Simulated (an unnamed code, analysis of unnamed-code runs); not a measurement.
**Preparing Li9S3N (Pm-3m) as a host crystal**

Aim: the runs on the perfect crystal Li9S3N (Pm-3m) that a defect calculation needs first.

Calculated with the unnamed code; plane-wave PAW DFT, PBEsol; single point of the host's primitive cell on a dense mesh, in the first sound run; inputs show where later runs differ.

## 1. The structure

The structure is cubic, space group Pm-3m (No. 221). The conventional cell has a = 5.455 Å, b = 5.455 Å, c = 5.455 Å, α = 90.00°, β = 90.00°, γ = 90.00°. Nearest to Li lie 1 N at 2.05 Å and 3 Li at 2.37 Å and 3 S at 2.48 Å. Nearest to Li lie 8 Li at 2.67 Å and 6 S at 2.73 Å. S has 10 Li at 2.48 to 2.73 Å nearest. N has 8 Li at 2.05 Å nearest. Farther neighbours and most contacts between anions are not listed.

As a file:

```
Li S N
1.0
     5.45473    0.00000    0.00000
     0.00000    5.45473    0.00000
     0.00000    0.00000    5.45473
Li S N
9 3 1
Direct
  0.78304 0.21696 0.78304
  0.21696 0.21696 0.21696
  0.78304 0.78304 0.78304
  0.21696 0.78304 0.21696
  0.78304 0.21696 0.21696
  0.78304 0.78304 0.21696
  0.50000 0.50000 0.50000
  0.21696 0.78304 0.78304
  0.21696 0.21696 0.78304
  0.50000 0.50000 0.00000
  0.00000 0.50000 0.50000
  0.50000 0.00000 0.50000
  0.00000 0.00000 0.00000
```

## 2. Primitive cell on a dense mesh

A dense mesh gives the host's converged energy, against which the supercell's sampling is tested.

dense/input.yaml

```yaml
crystal:
  lattice:
    - [5.4547280184, 0.0, 0.0]
    - [0.0, 5.4547280184, 0.0]
    - [0.0, 0.0, 5.4547280184]
  atoms:
    - { symbol: Li, position: [0.7830372633, 0.2169627367, 0.7830372633] }
    - { symbol: Li, position: [0.2169627367, 0.2169627367, 0.2169627367] }
    - { symbol: Li, position: [0.7830372633, 0.7830372633, 0.7830372633] }
    - { symbol: Li, position: [0.2169627367, 0.7830372633, 0.2169627367] }
    - { symbol: Li, position: [0.7830372633, 0.2169627367, 0.2169627367] }
    - { symbol: Li, position: [0.7830372633, 0.7830372633, 0.2169627367] }
    - { symbol: Li, position: [0.5, 0.5, 0.5] }
    - { symbol: Li, position: [0.2169627367, 0.7830372633, 0.7830372633] }
    - { symbol: Li, position: [0.2169627367, 0.2169627367, 0.7830372633] }
    - { symbol: S, position: [0.5, 0.5, 0.0] }
    - { symbol: S, position: [0.0, 0.5, 0.5] }
    - { symbol: S, position: [0.5, 0.0, 0.5] }
    - { symbol: "N", position: [0.0, 0.0, 0.0] }
basis:
  ecutwfc: 420
  xc_grid: 2
hamiltonian:
  xc: pbesol
kpoints:
  mp_grid: { grid: [5, 5, 5] }
scf:
  occupations: { method: fermi_dirac, width: 0.01 }
  max_iter: 80
```

On the command line:

```sh
> dft run input.yaml --threads 4 --pin off --max-ram 7536MiB --backend cpu --events-out ev --progress --plain --runs-dir out
```

Numbers of over 12 decimals in the logs are rounded to 6 here.

Log:

```text
Engine: dft, x86_64-unknown-linux-gnu
Pseudopotentials: kind: paw
Pseudopotential: Li, paw, valence charge 3, recommended cutoff 420 eV (normal), Li.paw
Pseudopotential: S, paw, valence charge 6, recommended cutoff 420 eV (normal), S.paw
Pseudopotential: N, paw, valence charge 5, recommended cutoff 420 eV (normal), N.paw
Functional definition: PBEsol
  exchange = pbesol_x
  correlation = pbesol_c
Crystal: 13 atoms, lattice volume = 162.300 Å³
Basis set: ecut = 420 eV, 3191 PW (Γ), exchange–correlation on 80×80×80 points (8 copies of the dense FFT grid, shifted against one another)
Bands: 38, of which v1, the nominal top of the filled ones, is band 25 counted from 1 (24 counted from 0)
Symmetry: 48 space group operations
Space group: Pm-3m (ITA 221), of the structure as read, at distance tolerance 5.5e-5 Å
k-points: 10 of 125
Non-local potential: Li, projectors of the file, l = 0: 3, l = 1: 2, l = 2: 1
Non-local potential: S, projectors of the file, l = 0: 2, l = 1: 2, l = 2: 2
Non-local potential: N, projectors of the file, l = 0: 2, l = 1: 2, l = 2: 1
PAW form: soft (Blöchl's): semilocal exchange-correlation on the pseudo side does not see the compensation charge
PAW frozen core: S, regenerated for the run's functional, and the local potential with it (the file was generated under x = pbe(κ = 0.804, μ = 0.219515), c = pbe(β = 0.066725))
PAW frozen core: N, regenerated for the run's functional, and the local potential with it (the file was generated under x = pbe(κ = 0.804, μ = 0.219515), c = pbe(β = 0.066725))
PAW one-centre angular grid: Li, 110 points (default); XC on 64 Gauss nodes
PAW one-centre angular grid: S, 110 points (default); XC on 64 Gauss nodes
PAW one-centre angular grid: N, 110 points (default); XC on 64 Gauss nodes
Initial density: superposition of atomic densities (neutral atoms: chi_scale 0, normalization atom), corrected by the library's trained network
Initial wavefunctions: pseudopotential atomic-orbital guess
Functional: x = pbesol(κ = 0.804, μ = 0.123457), c = pbesol(β = 0.046)
SCF iter   1: F=—  HF=-4874.027602 eV  |F-HF|=—  |Δ(HF+E_count)|=         —  Δρ=5.75e-3  dr2=7.21e-2  ethr=1.77e-3  ⟨swp⟩=8.9  Hψ=2112  notcnv=0  defer=4
preconditioner: auto → Resta (q_TF=auto, 2.242 Å⁻¹)  ε∞=3.5  [insulator: Δε(μ)=2.255 eV  Ē_g=10.339 eV  σ=0.010 eV  W_gap=1.00  n_scr=26 (ndim 8)  ℏωp=16.5 eV  f_vac=0.000  D(μ)=0.00/eV (n_scr^D=0)  ε∞_Penn≈3.5]
SCF iter   2: F=—  HF=-4874.007652 eV  |F-HF|=—  |Δ(HF+E_count)|=   1.99e-2  Δρ=2.21e-3  dr2=1.22e-2  ethr=1.44e-4  ⟨swp⟩=2.0  Hψ=527  notcnv=0  defer=64
SCF iter   3: F=—  HF=-4874.003946 eV  |F-HF|=—  |Δ(HF+E_count)|=   3.71e-3  Δρ=4.28e-4  dr2=4.78e-4  ethr=2.43e-5  ⟨swp⟩=2.0  Hψ=465  notcnv=0  defer=13
automatic band count: iteration 3 solves 31 bands in place of 38: the levels show a gap, and the empty bands left out lie too high to hold charge; the band table lists the bands solved (type scf.n_extra_bands for more)
SCF iter   4: F=—  HF=-4874.003856 eV  |F-HF|=—  |Δ(HF+E_count)|=   9.03e-5  Δρ=8.03e-5  dr2=2.10e-5  ethr=9.56e-7  ⟨swp⟩=2.2  Hψ=461  notcnv=0  defer=13
SCF iter   5: F=—  HF=-4874.003882 eV  |F-HF|=—  |Δ(HF+E_count)|=   2.59e-5  Δρ=1.66e-5  dr2=6.30e-7  ethr=4.19e-8  ⟨swp⟩=2.0  Hψ=517  notcnv=0  defer=13
SCF iter   6: F=-4874.003882 eV  HF=-4874.003882 eV  |F-HF|=1.38e-9  |Δ(HF+E_count)|=   8.77e-9  Δρ=2.18e-6  dr2=6.51e-9  ethr=3.25e-10  ⟨swp⟩=3.0  Hψ=664  notcnv=0
SCF 1 converged in 6 iterations: F = -4874.003882 eV  dr2 = 6.51e-9
  greatest PAW one-centre occupation: 1.000 electrons in one spin orbital (limit 2), on the Li atom at site 8 (counted from 0), in its partial waves of l = 0
SCF converged after 6 iterations
Free energy (F): -4874.003882 eV
Harris-Foulkes:  -4874.003882 eV  (|F-HF|=1.38e-9)
Internal energy: -4874.003882 eV  (E = F + TS)
E sigma→0 (E₀):  -4874.003882 eV
Fermi energy:    4.869854 eV
--- Per-component energies (eV) ---
  E_band       = -743.187391
  E_kinetic    = 656.770341
  E_local      = -1589.579363  (includes V_loc(G=0)·N_el)
  E_nonlocal   = -166.897357
  E_hartree    = 483.298011
  E_xc         = -450.125752
  E_vxc        = -471.044491  (∫ρ·V_xc dr)
  E_paw        = -2051.347200  (= ΣΔE_a)
  E_vpaw       = -139.033575  (= ΣTr[D̂ρ^β])
  E_aug_tail   = 0.000258  (compensation charges beyond the density's cutoff)
  E_ewald      = -1756.336767
  E_core_change = 0.213947  (= ΣΔE_core)
  E_smearing   = -0.000000  (= −TS)
  E_closure    = -0.000000  (closes the sum)
  Σ components = -4874.003882   (vs F -4874.003882, Δ=0.00e0)
```

Wall time 5.7 s (4 threads of Intel Xeon Platinum 8259CL at 2.50GHz (Skylake/Cascade Lake), shared host); peak memory 0.54 GiB.

Reading the cycles: dr2 is the Hartree energy of the density residual (eV), the measure of convergence; HF is the Harris–Foulkes estimate of the energy, which meets the free energy F at convergence.

## 3. Self-consistent run

This step: plane-wave PAW DFT, PBEsol; single point of the defect-free supercell, a test of its k-points (unnamed code).

System of this step: Li9S3N (Pm-3m). Symmetry: Pm-3m, No. 221, cubic system. Conventional cell: a = 5.455 Å, b = 5.455 Å, c = 5.455 Å, α = 90.00°, β = 90.00°, γ = 90.00°. Nearest to Li lie 1 N at 2.05 Å and 3 Li at 2.37 Å and 3 S at 2.48 Å. Nearest to Li lie 8 Li at 2.67 Å and 6 S at 2.73 Å. Nearest to S lie 10 Li at 2.48 to 2.73 Å. Nearest to N lie 8 Li at 2.05 Å. Farther neighbours and most contacts between anions are not listed.

pristine.sampling/input.yaml

```yaml
crystal:
  lattice:
    - [0.0, 5.4547280184, 5.4547280184]
    - [5.4547280184, 0.0, 5.4547280184]
    - [5.4547280184, 5.4547280184, 0.0]
  atoms:
    - { symbol: Li, position: [0.1084813683, 0.674555895, 0.1084813683] }
    - { symbol: Li, position: [0.6084813683, 0.174555895, 0.6084813683] }
    - { symbol: Li, position: [0.1084813683, 0.1084813683, 0.1084813683] }
    - { symbol: Li, position: [0.6084813683, 0.6084813683, 0.6084813683] }
    - { symbol: Li, position: [0.3915186317, 0.3915186317, 0.3915186317] }
    - { symbol: Li, position: [0.8915186317, 0.8915186317, 0.8915186317] }
    - { symbol: Li, position: [0.3915186317, 0.825444105, 0.3915186317] }
    - { symbol: Li, position: [0.8915186317, 0.325444105, 0.8915186317] }
    - { symbol: Li, position: [0.325444105, 0.8915186317, 0.8915186317] }
    - { symbol: Li, position: [0.825444105, 0.3915186317, 0.3915186317] }
    - { symbol: Li, position: [0.1084813683, 0.1084813683, 0.674555895] }
    - { symbol: Li, position: [0.6084813683, 0.6084813683, 0.174555895] }
    - { symbol: Li, position: [0.25, 0.25, 0.25] }
    - { symbol: Li, position: [0.75, 0.75, 0.75] }
    - { symbol: Li, position: [0.174555895, 0.6084813683, 0.6084813683] }
    - { symbol: Li, position: [0.674555895, 0.1084813683, 0.1084813683] }
    - { symbol: Li, position: [0.3915186317, 0.3915186317, 0.825444105] }
    - { symbol: Li, position: [0.8915186317, 0.8915186317, 0.325444105] }
    - { symbol: S, position: [0.0, 0.0, 0.5] }
    - { symbol: S, position: [0.5, 0.5, 0.0] }
    - { symbol: S, position: [0.0, 0.5, 0.5] }
    - { symbol: S, position: [0.5, 0.0, 0.0] }
    - { symbol: S, position: [0.0, 0.5, 0.0] }
    - { symbol: S, position: [0.5, 0.0, 0.5] }
    - { symbol: "N", position: [0.0, 0.0, 0.0] }
    - { symbol: "N", position: [0.5, 0.5, 0.5] }
basis:
  ecutwfc: 420
  xc_grid: 2
hamiltonian:
  xc: pbesol
kpoints:
  mp_grid: { grid: [1, 1, 1] }
scf:
  occupations: { method: fermi_dirac, width: 0.01 }
  max_iter: 80
```

Log:

```text
[...]
Crystal: 26 atoms, lattice volume = 324.601 Å³
Basis set: ecut = 420 eV, 6375 PW (Γ), exchange–correlation on 108×108×108 points (8 copies of the dense FFT grid, shifted against one another)
Bands: 76, of which v1, the nominal top of the filled ones, is band 50 counted from 1 (49 counted from 0)
Symmetry: 96 space group operations
[...]
k-points: 1
[...]
SCF iter   1: F=—  HF=-9742.068715 eV  |F-HF|=—  |Δ(HF+E_count)|=         —  Δρ=8.69e-3  dr2=4.49e-1  ethr=1.77e-3  ⟨swp⟩=8.0  Hψ=384  notcnv=0  defer=9
[...]
SCF iter   7: F=-9741.936044 eV  HF=-9741.936044 eV  |F-HF|=1.46e-8  |Δ(HF+E_count)|=   3.38e-6  Δρ=3.94e-6  dr2=8.60e-8  ethr=3.25e-10  ⟨swp⟩=3.0  Hψ=133  notcnv=0
SCF 1 converged in 7 iterations: F = -9741.936044 eV  dr2 = 8.60e-8
[...]
SCF converged after 7 iterations
Free energy (F): -9741.936044 eV
[...]
Internal energy: -9741.936044 eV  (E = F + TS)
E sigma→0 (E₀):  -9741.936044 eV
Fermi energy:    5.135627 eV
[...]
```

Elapsed: 0.96 s, on 4 threads; peak memory 0.44 GiB; 2.7 s of CPU time.

Numbers from this step:

```
energy over dense mesh : 0.2335 eV/atom
```

## 4. Defect free supercell relaxed from its symmetric sites

This cell, the one that will hold the defects, is built from the relaxed host. Its coarser k-points can move the atoms a little, so it is relaxed from the symmetric sites, as the reference for the test of stability.

This step: plane-wave PAW DFT, PBEsol; relaxation of the defect-free supercell from its symmetric sites (unnamed code).

pristine.symmetric/input.yaml, as its differences from pristine.sampling/input.yaml of step 3:

```diff
@@ -42 +42,12 @@
   max_iter: 80
+output:
+  forces: true
+relax:
+  f_tol: 0.01
+  max_steps: 60
+  escape_saddle: false
+checkpoint:
+  write: "../pristine.symmetric.run"
+  compress: false
+  write_wavefunctions: false
+  write_every: 100000
```

Log:

```text
[... repeated set-up lines and file paths are left out, and long positions are rounded to six places ...]
[...]
Crystal: 26 atoms, lattice volume = 324.601 Å³
Basis set: ecut = 420 eV, 6375 PW (Γ), exchange–correlation on 108×108×108 points (8 copies of the dense FFT grid, shifted against one another)
Bands: 76, of which v1, the nominal top of the filled ones, is band 50 counted from 1 (49 counted from 0)
Symmetry: 96 space group operations
[...]
k-points: 1
[...]
SCF iter   1: F=—  HF=-9742.068717 eV  |F-HF|=—  |Δ(HF+E_count)|=         —  Δρ=8.69e-3  dr2=4.49e-1  ethr=1.77e-3  ⟨swp⟩=8.0  Hψ=385  notcnv=0  defer=9
[...]
SCF iter   7: F=-9741.936044 eV  HF=-9741.936044 eV  |F-HF|=1.43e-8  |Δ(HF+E_count)|=   3.52e-6  Δρ=3.98e-6  dr2=8.48e-8  ethr=2.50e-9  ⟨swp⟩=4.0  Hψ=181  notcnv=0
SCF 1 converged in 7 iterations: F = -9741.936044 eV  dr2 = 8.48e-8
[...]
relax step   1: F+E_penalty+E_count = -9741.93604437 eV  Δ(F+E_penalty+E_count) = +0.000e0 eV  max|allowed force component| = 5.715e-2 eV/Å  Δτ_max = 0.0000 Å  (7 SCF iters, dr2 threshold 2.50e-6 eV, accepted)
[... the SCF cycles and remarks between the steps are left out from here to the last step ...]
relax step   2: F+E_penalty+E_count = -9741.94402578 eV  Δ(F+E_penalty+E_count) = -7.981e-3 eV  max|allowed force component| = 1.379e-2 eV/Å  Δτ_max = 0.0081 Å  (5 SCF iters, dr2 threshold 2.04e-7 eV, accepted)
SCF iter   1: F=—  HF=-9741.944593 eV  |F-HF|=—  |Δ(HF+E_count)|=         —  Δρ=3.74e-4  dr2=6.35e-4  ethr=6.21e-6  ⟨swp⟩=3.0  Hψ=113  notcnv=0  defer=19
[...]
SCF iter   5: F=-9741.944514 eV  HF=-9741.944514 eV  |F-HF|=4.83e-9  |Δ(HF+E_count)|=   1.47e-7  Δρ=2.37e-6  dr2=2.27e-8  ethr=1.00e-10  ⟨swp⟩=4.0  Hψ=203  notcnv=0
SCF 3 converged in 5 iterations: F = -9741.944514 eV  dr2 = 2.27e-8
relax step   3: F+E_penalty+E_count = -9741.94451396 eV  Δ(F+E_penalty+E_count) = -4.882e-4 eV  max|allowed force component| = 4.402e-5 eV/Å  Δτ_max = 0.0025 Å  (5 SCF iters, accepted)
SCF converged after 5 iterations
Free energy (F): -9741.944514 eV
[...]
Internal energy: -9741.944514 eV  (E = F + TS)
E sigma→0 (E₀):  -9741.944514 eV
Fermi energy:    5.094761 eV
[...]
--- Forces (eV/Å), atoms counted from 1 ---
  atom   1  Li     0.00004402    -0.00004402     0.00004402
  atom   2  Li     0.00004402    -0.00004402     0.00004402
  atom   3  Li    -0.00004402    -0.00004402    -0.00004402
  atom   4  Li    -0.00004402    -0.00004402    -0.00004402
  atom   5  Li     0.00004402     0.00004402     0.00004402
  atom   6  Li     0.00004402     0.00004402     0.00004402
  atom   7  Li    -0.00004402     0.00004402    -0.00004402
  atom   8  Li    -0.00004402     0.00004402    -0.00004402
  atom   9  Li     0.00004402    -0.00004402    -0.00004402
  atom  10  Li     0.00004402    -0.00004402    -0.00004402
  atom  11  Li     0.00004402     0.00004402    -0.00004402
  atom  12  Li     0.00004402     0.00004402    -0.00004402
  atom  13  Li    -0.00000000     0.00000000    -0.00000000
  atom  14  Li    -0.00000000     0.00000000     0.00000000
  atom  15  Li    -0.00004402     0.00004402     0.00004402
  atom  16  Li    -0.00004402     0.00004402     0.00004402
  atom  17  Li    -0.00004402    -0.00004402     0.00004402
  atom  18  Li    -0.00004402    -0.00004402     0.00004402
  atom  19  S      0.00000000    -0.00000000    -0.00000000
  atom  20  S      0.00000000     0.00000000     0.00000000
  atom  21  S      0.00000000    -0.00000000     0.00000000
  atom  22  S     -0.00000000    -0.00000000    -0.00000000
  atom  23  S      0.00000000    -0.00000000    -0.00000000
  atom  24  S      0.00000000     0.00000000    -0.00000000
  atom  25  N      0.00000000    -0.00000000    -0.00000000
  atom  26  N      0.00000000    -0.00000000    -0.00000000
  max |Σ_I F_I| component: 1.83e-19 eV/Å
--- Relaxed structure (3 steps of the walk, 3 accepted, 0 SCFs on fresh bases) ---
  F+E_penalty+E_count = -9741.94451396 eV   max|allowed force component| = 4.402e-5 eV/Å
  atoms:
    - { symbol: Li, position: [0.107918, 0.676247, 0.107918] }
    - { symbol: Li, position: [0.607918, 0.176247, 0.607918] }
    - { symbol: Li, position: [0.107918, 0.107918, 0.107918] }
    - { symbol: Li, position: [0.607918, 0.607918, 0.607918] }
    - { symbol: Li, position: [0.392082, 0.392082, 0.392082] }
    - { symbol: Li, position: [0.892082, 0.892082, 0.892082] }
    - { symbol: Li, position: [0.392082, 0.823753, 0.392082] }
    - { symbol: Li, position: [0.892082, 0.323753, 0.892082] }
    - { symbol: Li, position: [0.323753, 0.892082, 0.892082] }
    - { symbol: Li, position: [0.823753, 0.392082, 0.392082] }
    - { symbol: Li, position: [0.107918, 0.107918, 0.676247] }
    - { symbol: Li, position: [0.607918, 0.607918, 0.176247] }
    - { symbol: Li, position: [0.25, 0.25, 0.25] }
    - { symbol: Li, position: [0.75, 0.75, 0.75] }
    - { symbol: Li, position: [0.176247, 0.607918, 0.607918] }
    - { symbol: Li, position: [0.676247, 0.107918, 0.107918] }
    - { symbol: Li, position: [0.392082, 0.392082, 0.823753] }
    - { symbol: Li, position: [0.892082, 0.892082, 0.323753] }
    - { symbol: S, position: [0, 0, 0.5] }
    - { symbol: S, position: [0.5, 0.5, 0.0] }
    - { symbol: S, position: [0.0, 0.5, 0.5] }
    - { symbol: S, position: [0.5, 0.0, 0.0] }
    - { symbol: S, position: [0.0, 0.5, 0.0] }
    - { symbol: S, position: [0.5, 0.0, 0.5] }
    - { symbol: N, position: [0, 0, 0] }
    - { symbol: N, position: [0.5, 0.5, 0.5] }
```

The job ended after 2.5 s (4 threads; peak memory 0.47 GiB; 7.4 s of CPU time).

Relaxation path:

| step | energy less that of the first step (eV) | largest force component (eV/Å) |
| --- | --- | --- |
| 1 | 0.0000 | 0.0571 |
| 2 | -0.0080 | 0.0138 |
| 3 | -0.0085 | 0.0000 |

Forces are held to the 96 operations that the run works with; a distortion that breaks them can't arise in this run.

The atoms that moved most (Å):

| atom | dx | dy | dz | length |
| --- | --- | --- | --- | --- |
| Li7 | -0.006 | 0.006 | -0.006 | 0.011 |
| Li8 | -0.006 | 0.006 | -0.006 | 0.011 |
| Li10 | 0.006 | -0.006 | -0.006 | 0.011 |
| Li9 | 0.006 | -0.006 | -0.006 | 0.011 |
| Li18 | -0.006 | -0.006 | 0.006 | 0.011 |
| Li17 | -0.006 | -0.006 | 0.006 | 0.011 |
| Li15 | -0.006 | 0.006 | 0.006 | 0.011 |
| Li12 | 0.006 | 0.006 | -0.006 | 0.011 |

Final coordinates:

```xyz
26
Lattice="0.0000 5.4547 5.4547 5.4547 0.0000 5.4547 5.4547 5.4547 0.0000" Properties=species:S:1:pos:R:3 pbc="T T T"
Li    4.2774    1.1773    4.2774
Li    4.2774    6.6320    4.2774
Li    1.1773    1.1773    1.1773
Li    6.6320    6.6320    6.6320
Li    4.2774    4.2774    4.2774
Li    9.7321    9.7321    9.7321
Li    6.6320    4.2774    6.6320
Li    6.6320    9.7321    6.6320
Li    9.7321    6.6320    6.6320
Li    4.2774    6.6320    6.6320
Li    4.2774    4.2774    1.1773
Li    4.2774    4.2774    6.6320
Li    2.7274    2.7274    2.7274
Li    8.1821    8.1821    8.1821
Li    6.6320    4.2774    4.2774
Li    1.1773    4.2774    4.2774
Li    6.6320    6.6320    4.2774
Li    6.6320    6.6320    9.7321
S     2.7274    2.7274    0.0000
S     2.7274    2.7274    5.4547
S     5.4547    2.7274    2.7274
S     0.0000    2.7274    2.7274
S     2.7274    0.0000    2.7274
S     2.7274    5.4547    2.7274
N     0.0000    0.0000    0.0000
N     5.4547    5.4547    5.4547
```

The relaxation ends 0.3 meV an atom lower, with a largest force component of 4.4e-5 eV/Å.

(Part 1 of 2 ends here.)

[Logs are printed without paths, hosts, clocks, repeated set-up lines and the standing remarks that a program may print on its own settings, such as how far it seeks lower states.]

[Hosts, paths, dates, database ids (printed as entryN), source tags and the programs' standing remarks are cut or masked in the printed files.]

[Runs of the host that timed out are not shown.]

[For some hosts the program warned that the k-mesh of the response run may be too coarse for force constants and the static dielectric constant; such warnings are not always shown.]
